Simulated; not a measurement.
# GaN (P6_3mc): Cl_N, q = +1, part 2 of 2

Wanted: the geometry of Cl_N at charge +1 in GaN (P6_3mc), and the states that it brings. We take a cell of 72 host atoms with 1 N taken out and 1 Cl put in.

Plane-wave PAW DFT, r2SCAN; relaxation and single points of a defect supercell at fixed charge in a uniform background.

So far: Set-up; Relaxation, r2SCAN.

### Step 3. Single point

Level of this step: plane-wave PAW DFT, r2SCAN; single point of a charged defect supercell on the structure relaxed with r2SCAN; PAW set soft_1.

Defect states can disperse in a cell of this size, so the energy is taken again at a 2×2×2 shifted mesh, on the relaxed structure. This run also reports how far each state near the gap is spread, and the spin density at the nuclei.

The sampling is now a 2×2×2 shifted mesh.

Input file qp1_M1.point/input.yaml:

```yaml
crystal:
  checkpoint: "../qp1_M1.relax.run"
  host: checkpoint
total_charge: 1
basis:
  ecutwfc: 500
  xc_grid: 2
hamiltonian:
  xc: r2scan
  pseudopotentials: { kind: paw, paw: { folder: soft_1 } }
kpoints:
  mp_grid: { grid: [2, 2, 2], shift: [0.5, 0.5, 0.5] }
magnetization:
  spin_polarized: true
  initial_magnetization: 1
  spin_locking: { lock_magnetization: hard }
scf:
  occupations: { method: fermi_dirac, width: 0.01 }
  max_iter: 60
output:
  forces: true
  eigenvalues: true
  charged_corrections:
    epsilon: [5.83, 5.83, 6.02]
    static_epsilon: [10.1, 10.1, 11.19]
    defect_position: [0.555556, 0.444444, 0.437947]
  eigenstates: { localisation: true }
  populations: true
  efg: {}
checkpoint:
  read: "../qp1_M1.relax.run"
  write: "../qp1_M1.point.run"
  compress: false
  write_wavefunctions: false
  write_every: 100000
```

Started as:

```
dft run input.yaml --threads 4 --pin off --max-ram 15073MiB --backend cpu --events-out ev --progress --plain --runs-dir out
```

Numbers of over 12 decimals in the logs are rounded to 6 here.

Output:

```text
[...]
crystal.checkpoint: the structure is that of <dir>, a `relax` run, at its step 11: its result, under r2scan at a charge of 1 e; 72 atoms read, 0 with a starting moment; crystal.structure_sha256 for this input is
[...]
Crystal: 72 atoms, lattice volume = 818.845 Å³
Basis set: ecut = 500 eV, 20899 PW (Γ), exchange–correlation on 144×144×160 points (8 copies of the dense FFT grid, shifted against one another)
Bands: 397, of which v1, the nominal top of the filled ones, is band 325 counted from 1 (324 counted from 0)
Symmetry: 1 space group operations
[...]
k-points: 4 of 8 (time reversal used)
[...]
Stability of the state it starts from, as read at its close in the collinear treatment: not read, because the mixer in use, unlike msr1, does not test its closes by its own steps (another_mixer); its run was given moments
Starting moments: Σ|m| = 1 μB on 72 of 72 sites; this step starts from the density that it was given
[...]
SCF iter  11: F=-151056.202154 eV  HF=-151056.202154 eV  |F-HF|=6.98e-10  |Δ(HF+E_count)|=   4.51e-9  Δρ=5.65e-7 (↑5.56e-7 ↓5.65e-7)  dr2=4.84e-9  dr2_τ=4.65e-11  dr2_m=2.04e-10  M=1.000 μB ∫|m|=1.091 μB  ethr=4.37e-12  ⟨swp⟩=3.0  Hψ=7886  notcnv=0
SCF 1 converged in 11 iterations: F = -151056.202154 eV  dr2 = 4.84e-9
[...]
this state was not tested for a lower state beside it, because the mixer in use, unlike msr1, does not test its closes by its own steps (another_mixer; see scf.mixing.algorithm and scf.lower_state_search)
SCF converged after 11 iterations
Magnetization: 1.0000 μB (325.0000 up, 324.0000 down)
Absolute magnetization: 1.0501 μB (∫|ρ↑−ρ↓|, with the PAW one-centre terms)
[...]
Per-site moments (μB) at R_I (Å): [(0.00187322, 0.798149), (0.00256977, 0.798406), (0.016553, 0.777001), [... 69 left out ...]
Free energy (F): -151056.202154 eV
[...]
Internal energy: -151056.202154 eV  (E = F + TS)
E sigma→0 (E₀):  -151056.202154 eV
Fermi energy:    13.082275 (↑ 13.613922, ↓ 11.170193) eV
[...]
--- Forces (eV/Å), atoms counted from 1 ---
  atom   1  Ga    -0.02553143     0.01068290    -0.00760496
  atom   2  Ga     0.00445858    -0.01357954     0.00730815
  [... 8 atoms left out ...]
  atom  11  N      0.01648148     0.07357382     0.04749752
  [... 14 atoms left out ...]
  atom  26  Ga     0.03883692    -0.00273280     0.01790643
  atom  27  N     -0.02914127    -0.01641578    -0.00658884
  [... 5 atoms left out ...]
  atom  33  Ga    -0.00257104     0.00859570    -0.01002144
  atom  34  Ga     0.06512543    -0.02219931    -0.01896239
  atom  35  Cl    -0.04467105     0.02560314    -0.04047693
  [... 7 atoms left out ...]
  atom  43  N     -0.05170682    -0.05587420     0.01580101
  [... 14 atoms left out ...]
  atom  58  Ga    -0.00575845    -0.03753953    -0.00268165
  atom  59  N     -0.01254871     0.03073400     0.02580186
  [... 7 atoms left out ...]
  atom  67  N      0.02444913    -0.01917361     0.02413314
  [... 5 atoms left out ...]
  max |Σ_I F_I| component: 5.27e-3 eV/Å
--- PAW observables at the nuclei: V_zz in 10²¹ V/m², potentials from the cell's mean, atoms counted from 1 ---
  [... 20 lines on atoms farther from the defect left out ...]
  atom  11  N  V_zz =    +1.259779   η = 0.1391   by run symmetry: allowed
            electrostatic potential = -517.974716 V   contact ρ = 1412.753067 e/Å³   contact ρ_s (e/Å³): all electrons +0.672090, valence +0.661775
  [... 28 lines on atoms farther from the defect left out ...]
  atom  26  Ga V_zz =   +21.372748   η = 0.0210   by run symmetry: allowed
[...]
atom  27  N  V_zz =    +1.252487   η = 0.1470   by run symmetry: allowed
[...]
atom  33  Ga V_zz =   +22.715960   η = 0.0072   by run symmetry: allowed
[...]
atom  34  Ga V_zz =   +21.564947   η = 0.0211   by run symmetry: allowed
[...]
atom  35  Cl V_zz =    -0.192727   η = 0.7324   by run symmetry: allowed
[...]
atom  43  N  V_zz =    +1.268438   η = 0.1289   by run symmetry: allowed
[...]
atom  58  Ga V_zz =   +21.439436   η = 0.0184   by run symmetry: allowed
[...]
atom  59  N  V_zz =    +1.274876   η = 0.1525   by run symmetry: allowed
[...]
atom  67  N  V_zz =    +1.322535   η = 0.1979   by run symmetry: allowed
[...]
F Makov-Payne    = n/a  (the rows are of the electrons' constant alone; dft place-levels tells what screens the charge)
[...]
--- Band table (eV; the first three rows and the last of 8) ---
[...]
[... further k-points left out ...]
--- Löwdin populations: 72 sites ---
  site symbol       q [e]    m [muB]
     0     Ga     12.1389     0.0098
     1     Ga     12.1383     0.0121
  [... 8 atoms left out ...]
    10      N      5.8121     0.0215
  [... 14 atoms left out ...]
    25     Ga     12.1913     0.0205
    26      N      5.8124     0.0187
  [... 5 atoms left out ...]
    32     Ga     12.1754     0.0120
    33     Ga     12.1935     0.0247
    34     Cl      6.9254     0.0008
  [... 7 atoms left out ...]
    42      N      5.8124     0.0216
  [... 14 atoms left out ...]
    57     Ga     12.1921     0.0217
    58      N      5.8122     0.0191
  [... 7 atoms left out ...]
    66      N      5.8127     0.0204
  [... 5 atoms left out ...]
  spilling = 0.001761 (of n_electrons = 649.000000)
```

Run time: 3.6 min. Hardware: 4 threads of Intel Xeon 6975P-C (Granite Rapids), shared host; peak memory 8.1 GiB; 13 min of CPU time.

The column dr2 measures how far the density is from self-consistency, as an energy; F and HF (Harris–Foulkes) agree once it is small.

Under r2SCAN at a 2×2×2 shifted mesh the largest force component on this structure is 0.07 eV/Å.

From eigenstates.tsv, first k-point; energies on the run's zero. The participation number counts the atoms that a state is spread over, of 72; bands count from 0.

| spin | band | energy (eV) | occupation | participation | largest share on | share |
| --- | --- | --- | --- | --- | --- | --- |
| down | 318 | 8.934 | 1.00 | 42.2 | N71 | 0.05 |
| down | 319 | 8.999 | 1.00 | 39.9 | N31 | 0.06 |
| down | 320 | 9.029 | 1.00 | 44.2 | N15 | 0.05 |
| down | 321 | 9.072 | 1.00 | 37.4 | N44 | 0.04 |
| down | 322 | 9.277 | 1.00 | 43.7 | N23 | 0.04 |
| down | 323 | 9.331 | 1.00 | 41.2 | N23 | 0.05 |
| down | 324 | 13.419 | 0.00 | 64.4 | Ga34 | 0.02 |
| down | 325 | 14.031 | 0.00 | 40.5 | Ga26 | 0.07 |
| down | 326 | 14.190 | 0.00 | 46.8 | Ga34 | 0.07 |
| down | 327 | 14.329 | 0.00 | 53.8 | Ga33 | 0.05 |
| down | 328 | 14.409 | 0.00 | 48.9 | Cl35 | 0.07 |
| up | 319 | 8.971 | 1.00 | 39.8 | N31 | 0.06 |
| up | 320 | 9.002 | 1.00 | 44.1 | N15 | 0.05 |
| up | 321 | 9.046 | 1.00 | 37.4 | N44 | 0.04 |
| up | 322 | 9.249 | 1.00 | 43.6 | N23 | 0.04 |
| up | 323 | 9.306 | 1.00 | 40.9 | N23 | 0.05 |
| up | 324 | 13.344 | 1.00 | 62.5 | Ga34 | 0.03 |
| up | 325 | 13.939 | 0.00 | 38.6 | Ga26 | 0.07 |
| up | 326 | 14.109 | 0.00 | 42.5 | Ga34 | 0.08 |
| up | 327 | 14.268 | 0.00 | 52.6 | Ga58 | 0.05 |
| up | 328 | 14.366 | 0.00 | 49.0 | Cl35 | 0.07 |
| up | 329 | 14.538 | 0.00 | 57.7 | Ga34 | 0.04 |

Valence electrons by atom (Löwdin), nearest atoms first, with the excess over far atoms of the same element, which can also hold differences between inequivalent host sites (the log counts sites from 0):

| atom | distance from the centre (Å) | electrons | excess |
| --- | --- | --- | --- |
| Cl35 | 0.03 | 6.925 | - |
| Ga26 | 2.34 | 12.191 | 0.044 |
| Ga58 | 2.34 | 12.192 | 0.045 |
| Ga34 | 2.35 | 12.194 | 0.046 |
| Ga33 | 2.43 | 12.175 | 0.028 |
| N27 | 3.20 | 5.812 | -0.003 |
| N59 | 3.20 | 5.812 | -0.004 |
| N43 | 3.20 | 5.812 | -0.004 |

The atoms' spheres hold 0.59 of the 1 μB, none over 0.03 μB.

Contact couplings A = (2/3) μ0 ge μB gN μN ρs / (2S h), for each element's most abundant magnetic isotope:

| atom | isotope | distance from the centre (Å) | contact spin density (e/Å³) | A (MHz) |
| --- | --- | --- | --- | --- |
| Ga37 | 69Ga | 3.24 | 2.06 | 329.2 |
| Ga34 | 69Ga | 2.35 | 1.28 | 203.8 |
| Ga58 | 69Ga | 2.34 | 1.17 | 186.7 |
| Ga26 | 69Ga | 2.34 | 1.13 | 179.5 |
| Ga66 | 69Ga | 3.75 | 0.843 | 134.3 |
| Ga2 | 69Ga | 3.75 | 0.835 | 133.1 |
| Ga50 | 69Ga | 3.74 | 0.813 | 129.7 |
| Ga41 | 69Ga | 3.75 | 0.660 | 105.3 |
| Ga18 | 69Ga | 4.90 | 0.654 | 104.2 |
| Ga9 | 69Ga | 3.75 | 0.654 | 104.2 |

From the caveats of place-levels on the r2SCAN run of this state at a 2×2×2 shifted mesh, each cut to its opening words:

- charge +1 (1 μB): how wide its charge is, is not read beside other atoms or cores, and a band state would take no correction
- charge +1 (1 μB): a band-filling correction moves a carrier to the host's band edge, which changes its energy by -0.565 eV
- charge +1 (1 μB): its alignment with the host at atomic sites is doubtful: the mean over the far sites moves by -0.0815 eV from their farther parts to their nearer, more than [...]
- charge +1 (1 μB): its displacements don't fall off away from the defect: farther atoms stand 0.017 Å off the host's places
- charge +1 (1 μB): its moments are held at its close (magnetization.spin_locking), by a field of 0.263 eV a Bohr magneton, and its energy and levels are of the state that this [...]
- charge +1 (1 μB): flagged: stability check not made

### Step 4. Results

| Property | Result |
| --- | --- |
| charge | +1 |
| total moment | 1.00 μB, locked in the input |
| energy gained in the first finished relaxation of this state as set up | 8.94 eV, from the randomly displaced start |
| largest displacement from the ideal sites | 0.48 Å |
| neighbours of Cl35 | Ga 2.35, Ga 2.35, Ga 2.36, Ga 2.40, N 3.20, N 3.20, N 3.20, N 3.20, N 3.21, N 3.21, N 3.21, N 3.21, N 3.21, N 3.25 Å |
| move of Cl35 off its site | 0.03 Å |
| states at the filling edge | highest filled above lowest empty |

**Reading.** At charge +1 the cell relaxes by 8.94 eV from its start (a figure that depends in part on that start) in its first finished relaxation; after the last one (r2SCAN) atoms stand up to 0.48 Å from the ideal sites. place-levels (r2SCAN) holds charge +1 at 1 μB, and puts (+2/+1) at 2.39 eV (with band filling) and (+1/0) at 2.41 eV (with band filling) above the valence top, with a gap of 2.35 eV. The energy fell by 8.943 eV from the randomly displaced start; against the sites as typed, Ga33 ends farthest off, by 0.48 Å, once the mean shift is taken out. Against a neutral run at the same places, place-levels reads the difference in charge as wide (3.28 Å where it is widest against the cell, wide from 1.43 Å); the carrier so read can be that of either run. Under r2SCAN at a 2×2×2 shifted mesh, the highest filled level lies above the lowest empty one, over k-points or spin channels, under a smearing of 0.01 eV. Under r2SCAN at a 2×2×2 shifted mesh, the place-levels run that reads this state adds a band-filling term of -0.56 eV, which it does where it finds carriers beyond a band edge of the host. Under r2SCAN the spin or a carrier reads as spread out; as far as it is, those hyperfine couplings shrink as the cell grows and aren't those of a centre alone. What this leaves open: r2SCAN makes the gap too small and tends to spread out bound carriers.

[Logs are printed without paths, hosts, clocks, repeated set-up lines and the standing remarks that a program may print on its own settings, such as how far it seeks lower states.]

[Hosts, paths, dates, database ids (printed as entryN), source tags and the programs' standing remarks are cut or masked in the printed files.]

[A defect's name tells the site on which it was built; relaxed atoms can leave that site.]

[For some hosts the program warned that the k-mesh of the response run may be too coarse for force constants and the static dielectric constant; such warnings are not shown here.]
